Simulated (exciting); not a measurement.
# Electron–core-hole interaction in the O K spectrum of Nb2O5

Aim: the O K absorption edge of Nb2O5 with the electron–hole interaction treated explicitly, and what each term of the kernel does.

Calculated with exciting sodium; X-ray absorption, core-level Bethe-Salpeter equation, exchange and statically screened direct term, Tamm-Dancoff, all-electron LAPW+lo LDA.

### 1. Set-up

The structure is monoclinic, space group C2/m (No. 12). Conventional cell: a = 13.007 Å, b = 3.859 Å, c = 4.019 Å, α = 90.00°, β = 90.84°, γ = 90.00°. Nb has 6 O at 1.80 to 2.22 Å nearest. Nearest to O lie 3 Nb at 2.01 to 2.21 Å. Nearest to O lie 2 Nb at 1.92 Å. Nearest to O lie 2 Nb at 1.80 to 2.22 Å. Farther neighbours and most contacts between anions are not listed.

Structure file:

```cif
data_structure
_symmetry_space_group_name_H-M 'P 1'
_symmetry_Int_Tables_number 1
_cell_length_a 6.7839
_cell_length_b 6.7839
_cell_length_c 4.0186
_cell_angle_alpha 90.804
_cell_angle_beta 90.804
_cell_angle_gamma 33.047
_cell_volume 100.84
loop_
_atom_site_label
_atom_site_type_symbol
_atom_site_fract_x
_atom_site_fract_y
_atom_site_fract_z
_atom_site_occupancy
Nb1 Nb 0.14652 0.14652 0.06806 1
Nb2 Nb 0.85348 0.85348 0.93194 1
O3 O 0.31490 0.31490 0.99457 1
O4 O 0.68510 0.68510 0.00543 1
O5 O 0.00000 0.00000 0.00000 1
O6 O 0.14904 0.14904 0.51563 1
O7 O 0.85096 0.85096 0.48437 1
```

Differences between curves are given as r.m.s. difference over r.m.s. height.

### 2. The self-consistent potential

The species files are the program's own, with muffin-tin radii set in the input.

input.xml

```
<input>
  <title>Nb2O5</title>
  <structure speciespath="." autormt="false" epslat="1.0e-5">
    <crystal>
      <basevect>12.2902925614 -3.6460605360 0.0000000000</basevect>
      <basevect>12.2902925614 3.6460605360 0.0000000000</basevect>
      <basevect>-0.1111951142 0.0000000000 7.5932726273</basevect>
    </crystal>
    <species speciesfile="Nb.xml" rmt="1.911">
      <atom coord="0.1465210200 0.1465210200 0.0680607200"/>
      <atom coord="0.8534789800 0.8534789800 0.9319392800"/>
    </species>
    <species speciesfile="O.xml" rmt="1.386">
      <atom coord="0.3148983800 0.3148983800 0.9945679700"/>
      <atom coord="0.6851016200 0.6851016200 0.0054320300"/>
      <atom coord="0.0000000000 0.0000000000 0.0000000000"/>
      <atom coord="0.1490380000 0.1490380000 0.5156265500"/>
      <atom coord="0.8509620000 0.8509620000 0.4843734500"/>
    </species>
  </structure>
  <groundstate do="fromscratch" xctype="LDA_PW" ngridk="4 4 3" rgkmax="6.5" gmaxvr="14" nempty="8" swidth="0.001" maxscl="100" epsengy="1e-5"/>
</input>
```

Started as:

```
$ OMP_NUM_THREADS=1 mpirun -n 4 exciting
```

The program printed:

```text
EXCITING SODIUM started
********************************************************************************
* Ground-state run starting from atomic densities                              *
********************************************************************************
+ Starting initialization                                                      +
 Lattice vectors (cartesian) :
     12.2902925614     -3.6460605360      0.0000000000
     12.2902925614      3.6460605360      0.0000000000
     -0.1111951142      0.0000000000      7.5932726273
 Reciprocal lattice vectors (cartesian) :
      0.2556157746     -0.8616402889      0.0037432115
      0.2556157746      0.8616402889      0.0037432115
     -0.0000000000      0.0000000000      0.8274673669
 Unit cell volume                           :     680.5265677735
 Brillouin zone volume                      :       0.3644974718
 Species :    1 (Nb)
     parameters loaded from                 :    Nb.xml
     name                                   :    niobium
     nuclear charge                         :     -41.00000000
     electronic charge                      :      41.00000000
     atomic mass                            :  169357.97030000
     muffin-tin radius                      :       1.91100000
     # of radial points in muffin-tin       :     400
     atomic positions (lattice) :
       1 :   0.00000000  0.00000000  0.00000000
       2 :   0.70695796  0.70695796  0.86387856
 Species :    2 (O)
     parameters loaded from                 :    O.xml
     name                                   :    oxygen
     nuclear charge                         :      -8.00000000
     electronic charge                      :       8.00000000
     atomic mass                            :   29165.12203000
     muffin-tin radius                      :       1.38600000
     # of radial points in muffin-tin       :     250
     atomic positions (lattice) :
       1 :   0.16837736  0.16837736  0.92650725
       2 :   0.53858060  0.53858060  0.93737131
       3 :   0.85347898  0.85347898  0.93193928
       4 :   0.00251698  0.00251698  0.44756583
       5 :   0.70444098  0.70444098  0.41631273
 Total number of atoms per unit cell        :       7
 Spin treatment                             :    spin-unpolarised
 Number of Bravais lattice symmetries       :       4
 Number of crystal symmetries               :       4
 k-point grid                               :       4    4    3
 Total number of k-points                   :      17
 k-point set is reduced with crystal symmetries
 R^MT_min * |G+k|_max (rgkmax)              :       6.50000000
 Species with R^MT_min                      :       2 (O)
 Maximum |G+k| for APW functions            :       4.68975469
 Maximum |G| for potential and density      :      14.00000000
 G-vector grid sizes                        :      60    60    36
 Total number of G-vectors                  :   31563
 Maximum angular momentum used for
     APW functions                          :       8
     computing H and O matrix elements      :       8
     potential and density                  :       8
     inner part of muffin-tin               :       2
 Total nuclear charge                       :    -122.00000000
 Total electronic charge                    :     122.00000000
 Total core charge                          :      66.00000000
 Total valence charge                       :      56.00000000
 Number of empty states                     :       8
 Total number of valence states             :      37
 Maximum Hamiltonian size                   :    1242
 Maximum number of plane-waves              :    1196
 Total number of local-orbitals             :      46
 Exchange-correlation type                  :       3
     Perdew-Wang, Phys. Rev. B 45, 13244 (1992)
 Smearing scheme                            :    Gaussian
 Smearing width                             :       0.00100000
 Using multisecant Broyden potential mixing
+ Ending initialization                                                        +
********************************************************************************
* Groundstate module started                                                   *
********************************************************************************
 Output level for this task is set to normal
+ Self-consistent loop started                                                 +
 Density and potential initialised from atomic data
+ SCF iteration number :    1                                                  +
 Total energy                               :     -7980.86886805
 _______________________________________________________________
 Fermi energy                               :         0.14763851
 Kinetic energy                             :      8294.72910258
 Coulomb energy                             :    -16004.41035736
 Exchange energy                            :      -260.72800352
 Correlation energy                         :       -10.45960975
 DOS at Fermi energy (states/Ha/cell)       :         0.00000000
 Electron charges :
     core                                   :        66.00000000
     core leakage                           :         0.00036835
     valence                                :        56.00000000
     interstitial                           :        14.31783751
     charge in muffin-tin spheres :
                  atom     1    Nb          :        36.06928489
                  atom     2    Nb          :        36.06928489
                  atom     3     O          :         7.07994489
                  atom     4     O          :         7.07994489
                  atom     5     O          :         7.11646153
                  atom     6     O          :         7.13362070
                  atom     7     O          :         7.13362070
     total charge in muffin-tins            :       107.68216249
     total charge                           :       122.00000000
 Estimated fundamental gap                  :         0.26070794
        valence-band maximum at   15      0.5000  0.5000  0.3333
     conduction-band minimum at    7      0.5000  0.5000  0.0000
[... further iterations ...]
| Convergence targets achieved. Performing final SCF iteration                 +
 Total energy                               :     -8007.25157084
 _______________________________________________________________
 Fermi energy                               :         0.16933368
 Kinetic energy                             :      8269.66180972
 Coulomb energy                             :    -16006.78001306
 Exchange energy                            :      -259.72267077
 Correlation energy                         :       -10.41069673
 DOS at Fermi energy (states/Ha/cell)       :         0.00000000
 Electron charges :
     core                                   :        66.00000000
     core leakage                           :         0.00035197
     valence                                :        56.00000000
     interstitial                           :        15.90395288
     charge in muffin-tin spheres :
                  atom     1    Nb          :        36.92347049
                  atom     2    Nb          :        36.92347049
                  atom     3     O          :         6.46034035
                  atom     4     O          :         6.46034035
                  atom     5     O          :         6.45461744
                  atom     6     O          :         6.43690401
                  atom     7     O          :         6.43690401
     total charge in muffin-tins            :       106.09604712
     total charge                           :       122.00000000
 Estimated fundamental gap                  :         0.08575424
        valence-band maximum at   10      0.5000  0.0000  0.3333
     conduction-band minimum at    7      0.5000  0.5000  0.0000
+ Self-consistent loop stopped                                                 +
 STATE.OUT is written
********************************************************************************
* Groundstate module stopped                                                   *
********************************************************************************
 Total time spent (seconds)                 :       313.19
| EXCITING SODIUM stopped                                                      =
```

Run time: 5.2 min. Hardware: 4 MPI ranks of Arm Neoverse V1, shared host.

The mesh shows a gap of 2.33 eV. Core levels (Dirac, from the valence top):

| atom | level | energy (eV) |
| --- | --- | --- |
| Nb | 2s1/2 | -2622.6 |
| Nb | 2p1/2 | -2408.3 |
| Nb | 2p3/2 | -2312.7 |
| Nb | 3s1/2 | -433.9 |
| Nb | 3p1/2 | -353.2 |
| Nb | 3p3/2 | -337.7 |
| Nb | 3d3/2 | -194.6 |
| Nb | 3d5/2 | -191.7 |
| O | 1s1/2 | -500.5 |

### 3. A richer basis for the empty states

Each species file gets more local orbitals, built from u and its energy derivative at 0.15 Ha and u at 0.9 Ha.

input.xml is that of step 2.

SPECIES.xml, added lines

```
<lo l="L">  <!-- L = 0, 1, 2 -->
  <wf matchingOrder="0" trialEnergy="0.1500" searchE="false"/>
  <wf matchingOrder="1" trialEnergy="0.1500" searchE="false"/>
  <wf matchingOrder="0" trialEnergy="0.9000" searchE="false"/>
</lo>
```

Started as:

```
$ OMP_NUM_THREADS=1 mpirun -n 4 exciting
```

The program printed:

```text
EXCITING SODIUM started
********************************************************************************
* Ground-state run starting from atomic densities                              *
********************************************************************************
+ Starting initialization                                                      +
[... lattice and species ...]
 Spin treatment                             :    spin-unpolarised
 Number of Bravais lattice symmetries       :       4
[...]
valence-band maximum at   10      0.5000  0.0000  0.3333
     conduction-band minimum at    7      0.5000  0.5000  0.0000
+ Self-consistent loop stopped                                                 +
 STATE.OUT is written
********************************************************************************
* Groundstate module stopped                                                   *
********************************************************************************
 Total time spent (seconds)                 :       334.27
| EXCITING SODIUM stopped                                                      =
[key lines of the parts left out:]
Total energy                               :     -8007.25440952
Fermi energy                               :         0.16966578
```

It took 5.6 min on 4 MPI ranks.

Against the first ground state the total energy moves by -11 meV an atom and the gap by 0.00 eV.

(Continued in part 2 of 3.)

[Banner, clock and machine lines of the logs are left out without a mark of their own.]

[Logs are printed without paths, hosts, clocks, repeated set-up lines and the standing remarks that a program may print on its own settings, such as how far it seeks lower states.]

[Hosts, paths, dates, database ids (printed as entryN), source tags and the programs' standing remarks are cut or masked in the printed files.]
